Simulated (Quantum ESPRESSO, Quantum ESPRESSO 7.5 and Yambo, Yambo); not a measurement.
# SnS (Pnma): a self-consistent loop beyond G0W0, cycle by cycle

Wanted: G0W0 and self-consistent gaps of SnS (Pnma).

Program: Quantum ESPRESSO 7.5 and Yambo 5.3.0. Level of theory: PBE and many-body steps on it, plane waves. Results are calculated unless marked as measured.

**What was measured.**

- Gap 1.16 eV: fundamental indirect gap E0 (VBM on Gamma-X to CBM on Gamma-Y); x-polarised optical absorption, Tauc plot; 20 K; bulk crystal (exfoliated Bridgman single crystal, intrinsic p-type) (“Linear dichroism of the optical properties of SnS and SnSe van der Waals crystals”, 2024, arxiv:2409.17412).

- Gap 1.39 eV: fundamental direct gap E0 on the Gamma-X line (zigzag direction), approximate; spectroscopic ellipsometry; 27 K; bulk crystal (single crystal, temperature-gradient growth) (“Anisotropic Behavior of Excitons in Single Crystal alpha-SnS”, 2020, arxiv:2007.03449).

- Gap 1.07 eV: experimental band gap of bulk SnS, quoted; ceramic (bulk SnS from earlier work) (quoted in “Enhanced Thermoelectric Performance of Tin(II) Sulfide Thin Films Prepared by Aerosol Assisted Chemical Vapor Deposition”, 2023, pmc:10131136).

- Gap 1.05 eV: indirect optical gap; diffuse reflectance UV-Vis spectroscopy; ceramic (sintered textured pellet) (“Topotactic anion-exchange in thermoelectric nanostructured layered tin chalcogenides with reduced selenium content”, 2018, pmc:5939836).

- Gap 1.28 eV: direct optical gap for light polarized along zigzag (x), Gamma-X valley, Tauc plot; polarized reflection/transmission, direct Tauc plot; 300 K; bulk crystal (“Accessing valley degree of freedom in bulk Tin(II) sulfide at room temperature”, 2018, pmc:5899090).

This is a selection; 5 further reports are not listed.

Report form: the programs' logs are mostly left out.

## 1. The starting structure

It takes space group Pnma (No. 62, orthorhombic). Conventional cell: a = 11.200 Å, b = 3.987 Å, c = 4.334 Å, α = 90.00°, β = 90.00°, γ = 90.00°. Nearest to Sn lie 3 S at 2.63 to 2.67 Å. Nearest to S lie 3 Sn at 2.63 to 2.67 Å. Farther neighbours and most contacts between anions are not listed.

The cell and positions come from the Crystallography Open Database and are kept as given unless a step says otherwise.

## 2. Empty states on the mesh, 1×4×4 mesh, 188 bands

This step: Quantum ESPRESSO 7.5; DFT, PBE, plane waves, norm-conserving pseudopotentials.

The sums over transitions need many empty states on a uniform mesh; this step solves for them.

Contents of pw.in:

```
&control
  calculation = 'nscf'
  prefix = 'x'
  outdir = 'o'
  pseudo_dir = 'pseudo'
/
&system
  ibrav = 0
  nat = 8
  ntyp = 2
  ecutwfc = 84.0
  nbnd = 188
  force_symmorphic = .true.
/
&electrons
  conv_thr = 1e-9
  electron_maxstep = 80
  diago_full_acc = .true.
  diago_thr_init = 5e-6
/
ATOMIC_SPECIES
  Sn 118.71 Sn.upf
  S 32.06 S.upf
CELL_PARAMETERS angstrom
  11.2000000000 0.0000000000 0.0000000000
  0.0000000000 3.9870000000 0.0000000000
  0.0000000000 0.0000000000 4.3340000000
ATOMIC_POSITIONS crystal
  Sn 0.1194000000 0.2500000000 0.1198000000
  Sn 0.3806000000 0.7500000000 0.6198000000
  Sn 0.6194000000 0.2500000000 0.3802000000
  Sn 0.8806000000 0.7500000000 0.8802000000
  S 0.8508000000 0.2500000000 0.4793000000
  S 0.6492000000 0.7500000000 0.9793000000
  S 0.3508000000 0.2500000000 0.0207000000
  S 0.1492000000 0.7500000000 0.5207000000
K_POINTS automatic
  1 4 4 0 0 0
```

Run with:

```sh
> OMP_NUM_THREADS=1 mpirun -n 8 pw.x -nk 4 -in pw.in > pw.out
```

It took 49 s on 8 MPI ranks of Arm Neoverse V2, shared host; peak memory 1.7 GiB; 6.5 min of CPU time.

Numbers from this step:

| Item | Value |
| --- | --- |
| gap | 1.029 eV |
| k of the valence top | 0, 0, -0.5 |
| k of the conduction bottom | 0, 0, 0 |
| least direct gap | 1.418 eV |
| k points computed | 10 |
| lowest point of the top converged band, above the valence top | 37.01 eV |

On this mesh the gap is 1.029 eV.

The density comes from a self-consistent run that is not shown.

## 3. Conversion and set-up

This step: Yambo 5.3.0; conversion and set-up on PBE, plane waves, norm-conserving pseudopotentials.

The states are converted to the many-body program's format and the q mesh is built.

Run with:

```sh
> (cd o/x.save; p2y > p2y.log; mv SAVE ../..); yambo > setup.log
```

## 4. G0W0

G0W0 replaces the xc potential by the self-energy, built once from these orbitals. Only a window of levels is corrected, while the sums run over the empty bands that the input names.

This step: G0W0 on PBE, plane waves, norm-conserving pseudopotentials.

Contents of gw1.in:

```
HF_and_locXC
gw0
dyson
ppa
em1d
rim_cut
RandQpts= 1000000
RandGvec= 1 RL
EXXRLvcs= 84 Ry
VXCRLvcs= 336 Ry
Chimod= "HARTREE"
% BndsRnXp
 1 | 188 |
%
NGsBlkXp= 6.5 Ry
% LongDrXp
 1 | 1 | 1 |
%
% GbndRnge
 1 | 188 |
%
DysSolver= "n"
ExtendOut
PPAPntXp= 27.21138 eV
% QPkrange
 3 | 3 | 55 | 58 |
 1 | 1 | 55 | 58 |
 4 | 4 | 55 | 58 |
%
```

Run with:

```sh
> OMP_NUM_THREADS=2 mpirun -n 4 yambo -F gw1.in -J gw1 -C gw1 > gw1.log
```

This step gave:

* G0W0 gap on the points computed: 1.246 eV
* starting gap on the mesh: 1.029 eV
* k of the valence top: 0, 0, -0.5
* k of the conduction bottom: 0, 0, 0
* least direct G0W0 gap on the computed points: 1.625 eV
* Z at the valence top: 0.7915
* Z at the conduction bottom: 0.8028

The gap on the mesh goes from 1.03 eV to 1.25 eV, a correction of +0.22 eV.

## 5. evGW0, cycle 1

This step: evGW0 on PBE, plane waves, norm-conserving pseudopotentials.

gw3.in, as its differences from gw1.in of step 4:

```diff
@@ -25,5 +25,4 @@
 % QPkrange
- 3 | 3 | 55 | 58 |
- 1 | 1 | 55 | 58 |
- 4 | 4 | 55 | 58 |
+ 1 | 10 | 52 | 61 |
 %
+GfnQPdb= "E < ./gw2/ndb.QP"
```

Run with:

```sh
> OMP_NUM_THREADS=2 mpirun -n 4 yambo -F gw3.in -J gw3,gw1_W -C gw3 > gw3.log
```

This step gave:

```
quasiparticle gap on the mesh                         : 1.285 eV
gap of the density functional on the mesh             : 1.029 eV
k of the valence top                                  : 0, 0, -0.5
k of the conduction bottom                            : 0, 0, 0
least direct quasiparticle gap on the computed points : 1.665 eV
Z at the valence top                                  : 0.7960
Z at the conduction bottom                            : 0.8081
```

Against G0W0 in Yambo (1×4×4 mesh, 188 bands, screening to 88.4 eV, Godby-Needs plasmon pole), the gap moves by +0.039 eV.

The program's own table gives 1.326 eV, which is too large where the input levels are shifted: this version takes Σc at the unshifted level E₀, yet steps from the shifted one. The value above is the Newton step from E₀, E₀ + Z(Σc + Σx − Vxc), rebuilt from the printed columns.

## 6. evGW0, cycle 2

The corrected levels of the last cycle go back in.

gw4.in, as its differences from gw3.in of step 5:

```diff
@@ -27,2 +27,2 @@
 %
-GfnQPdb= "E < ./gw2/ndb.QP"
+GfnQPdb= "E < ./gw3_fix/ndb.QP"
```

Run with:

```sh
> OMP_NUM_THREADS=2 mpirun -n 4 yambo -F gw4.in -J gw4,gw1_W -C gw4 > gw4.log
```

This step gave:

- quasiparticle gap on the mesh: 1.291 eV
- gap of the density functional on the mesh: 1.029 eV
- k of the valence top: 0, 0, -0.5
- k of the conduction bottom: 0, 0, 0
- least direct quasiparticle gap on the computed points: 1.672 eV

Against the cycle before, the gap moves by +0.006 eV.

The program's own table gives 1.340 eV, which is too large where the input levels are shifted: this version takes Σc at the unshifted level E₀, yet steps from the shifted one. The value above is the Newton step from E₀, E₀ + Z(Σc + Σx − Vxc), rebuilt from the printed columns.

## 7. evGW, cycle 1

This step: evGW on PBE, plane waves, norm-conserving pseudopotentials.

gw5.in, as its differences from gw4.in of step 6:

```diff
@@ -27,2 +27,3 @@
 %
-GfnQPdb= "E < ./gw3_fix/ndb.QP"
+GfnQPdb= "E < ./gw2/ndb.QP"
+XfnQPdb= "E < ./gw2/ndb.QP"
```

Run with:

```sh
> OMP_NUM_THREADS=2 mpirun -n 4 yambo -F gw5.in -J gw5 -C gw5 > gw5.log
```

Numbers from this step:

| Quantity | Value |
| --- | --- |
| quasiparticle gap on the mesh | 1.338 eV |
| gap of the density functional on the mesh | 1.029 eV |
| k of the valence top | 0, 0, -0.5 |
| k of the conduction bottom | 0, 0, 0 |
| least direct quasiparticle gap on the computed points | 1.722 eV |

Against G0W0 in Yambo (1×4×4 mesh, 188 bands, screening to 88.4 eV, Godby-Needs plasmon pole), the gap moves by +0.092 eV.

The program's own table gives 1.378 eV, which is too large where the input levels are shifted: this version takes Σc at the unshifted level E₀, yet steps from the shifted one. The value above is the Newton step from E₀, E₀ + Z(Σc + Σx − Vxc), rebuilt from the printed columns.

## 8. evGW, cycle 2

gw6.in, as its differences from gw5.in of step 7:

```diff
@@ -27,3 +27,3 @@
 %
-GfnQPdb= "E < ./gw2/ndb.QP"
-XfnQPdb= "E < ./gw2/ndb.QP"
+GfnQPdb= "E < ./gw5_fix/ndb.QP"
+XfnQPdb= "E < ./gw5_fix/ndb.QP"
```

Run with:

```sh
> OMP_NUM_THREADS=2 mpirun -n 4 yambo -F gw6.in -J gw6 -C gw6 > gw6.log
```

Numbers from this step:

```yaml
quasiparticle_gap_on_the_mesh: 1.367 eV
gap_of_the_density_functional_on_the_mesh: 1.029 eV
k_of_the_valence_top: 0, 0, -0.5
k_of_the_conduction_bottom: 0, 0, 0
least_direct_quasiparticle_gap_on_the_computed_points: 1.754 eV
```

Against the cycle before, the gap moves by +0.029 eV.

The program's own table gives 1.422 eV, which is too large where the input levels are shifted: this version takes Σc at the unshifted level E₀, yet steps from the shifted one. The value above is the Newton step from E₀, E₀ + Z(Σc + Σx − Vxc), rebuilt from the printed columns.

## 9. evGW, cycle 3

gw7.in, as its differences from gw6.in of step 8:

```diff
@@ -27,3 +27,3 @@
 %
-GfnQPdb= "E < ./gw5_fix/ndb.QP"
-XfnQPdb= "E < ./gw5_fix/ndb.QP"
+GfnQPdb= "E < ./gw6_fix/ndb.QP"
+XfnQPdb= "E < ./gw6_fix/ndb.QP"
```

Run with:

```sh
> OMP_NUM_THREADS=2 mpirun -n 4 yambo -F gw7.in -J gw7 -C gw7 > gw7.log
```

Numbers from this step:

| Property | Result |
| --- | --- |
| quasiparticle gap on the mesh | 1.376 eV |
| gap of the density functional on the mesh | 1.029 eV |
| k of the valence top | 0, 0, -0.5 |
| k of the conduction bottom | 0, 0, 0 |
| least direct quasiparticle gap on the computed points | 1.763 eV |

Against the cycle before, the gap moves by +0.009 eV.

The program's own table gives 1.436 eV, which is too large where the input levels are shifted: this version takes Σc at the unshifted level E₀, yet steps from the shifted one. The value above is the Newton step from E₀, E₀ + Z(Σc + Σx − Vxc), rebuilt from the printed columns.

## 10. The runs together

```tsv
run	mesh	bands	screening cutoff (eV)	DFT gap (eV)	gap on the mesh (eV)	direct (eV)
G0W0	1×4×4	188	88.4	1.029	1.246	1.625
evGW0, cycle 1	1×4×4	188	88.4	1.029	1.285	1.665
evGW0, cycle 2	1×4×4	188	88.4	1.029	1.291	1.672
evGW, cycle 1	1×4×4	188	88.4	1.029	1.338	1.722
evGW, cycle 2	1×4×4	188	88.4	1.029	1.367	1.754
evGW, cycle 3	1×4×4	188	88.4	1.029	1.376	1.763
```

## 11. Results

| Item | Value |
| --- | --- |
| G0W0 | 1.246 eV |
| evGW0, cycle 1 | 1.285 eV |
| evGW0, cycle 2 | 1.291 eV |
| evGW, cycle 1 | 1.338 eV |
| evGW, cycle 2 | 1.367 eV |
| evGW, cycle 3 | 1.376 eV |
| known limits | not at the basis limit; no spin-orbit coupling; coarse k mesh |

evGW0 ends at 1.29 eV, +0.05 eV from G0W0, after 2 cycles; the last moved the gap by 0.006 eV. evGW ends at 1.38 eV, +0.13 eV from G0W0, after 3 cycles; the last moved the gap by 0.009 eV. Against experiment, by evGW, cycle 3: the gap of 1.38 eV lies +0.22 eV from the measured 1.16 eV (indirect, 20 K, 2024); the direct gap of 1.76 eV lies +0.37 eV from the measured 1.39 eV (direct, 27 K, 2020); the gap of 1.38 eV lies +0.31 eV from the measured 1.07 eV (kind not stated, quoted 2023); the gap of 1.38 eV lies +0.33 eV from the measured 1.05 eV (indirect, 2018); the direct gap of 1.76 eV lies +0.48 eV from the measured 1.28 eV (direct, 300 K, 2018). An exciton line or allowed optical edge lies below the quasiparticle gap by the binding energy; a forbidden edge can push the onset above it. These are gaps on the mesh, at modest bands and cutoff. The calculation has static nuclei and no excitons; a measured gap holds zero-point and thermal motion, which mostly lowers it. Bands and cutoff are finite, so the gap is not at the basis limit. The miss can reach some tenths of an eV and take either sign; the mesh is an error of its own. A denser mesh or path gives a starting gap of 0.77 eV: the GW mesh misses a band edge, so its gaps are not the fundamental one. The 1×4×4 mesh is coarse for this cell, which bears on the long-range parts of exchange and screening. The many-body steps are scalar-relativistic: spin-orbit coupling is not in them.

[Paths, hosts, dates, memory and timing lines, banners, echoed tables and standing remarks are left out of the program output.]

[Logs are printed without paths, hosts, clocks, repeated set-up lines and the standing remarks that a program may print on its own settings, such as how far it seeks lower states.]

[Runs of the session that timed out or met a known fault of the program may be left out.]

[Hosts, paths, dates, database ids (printed as entryN), source tags and the programs' standing remarks are cut or masked in the printed files.]
